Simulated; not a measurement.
Entries from a set of simulations; values are calculated unless marked as measured.

Lattice dynamics of CsI (Pm-3m). Symmetry: Pm-3m, No. 221, cubic system. The conventional cell has a = 4.507 Å, b = 4.507 Å, c = 4.507 Å, α = 90.00°, β = 90.00°, γ = 90.00°. Nearest to Cs lie 8 I at 3.90 Å. Nearest to I lie 8 Cs at 3.90 Å. Farther neighbours and most contacts between anions are not listed. The calculation used DFT PBEsol, scalar-relativistic, plane waves, PAW; PAW set soft_1, with cutoff 420 eV, 8×8×8 k-mesh, 4×4×4 q-mesh, fixed occupations, PAW set soft 1 in one of its runs. The space group (within 0.01 Å) is Pm-3m, the volume per atom is 45.8 Å³ and the gap on the k-mesh is 3.85 eV. The highest optical mode at the zone centre (no LO-TO term) is 58.4 cm⁻¹ and the top of the zone-centre spectrum with the field is 86.9 cm⁻¹. The lowest optical zone-centre mode is 58.4 cm⁻¹. The mean high-frequency dielectric constant is 3.50 and the mean static dielectric constant is 7.75. The largest Born charge (third of the trace) is 1.32 e. The lowest mode on the q mesh (acoustic modes at Γ apart) is 22.2 cm⁻¹ and the highest frequency on the path or at a solved wavevector is 86.9 cm⁻¹. The zero-point energy per atom is 9.24 meV and the heat capacity at 300 K is 24.8 J/(mol atoms K). The vibrational entropy at 300 K is 61.8 J/(mol atoms K). The Debye temperature (second moment) is 95 K and the imaginary modes on the 4×4×4 q mesh are none. It took 2 runs, 4.6 min in all on 4 threads of Arm Neoverse V1, shared host (the runs of this entry). The structure is a minimum as far as tested: no mode is imaginary at the 10 irreducible wavevectors of the 4×4×4 mesh, and the softest away from the acoustic zeros lies at 22 cm⁻¹. Without the field, the optical modes at Γ form one degenerate level at 58 cm⁻¹. Spin-orbit coupling is left out, which can matter for the heavy elements here. The PAW files were made for PBE and serve the other functionals too. With the macroscopic field of the longitudinal modes the top of the zone-centre spectrum lies at 87 cm⁻¹, against 58 cm⁻¹ without it. These are harmonic frequencies at zero temperature: anharmonic shifts, linewidths and thermal expansion are left out.

[Hosts, paths, dates, database ids (printed as entryN), source tags and the programs' standing remarks are cut or masked in the printed files.]
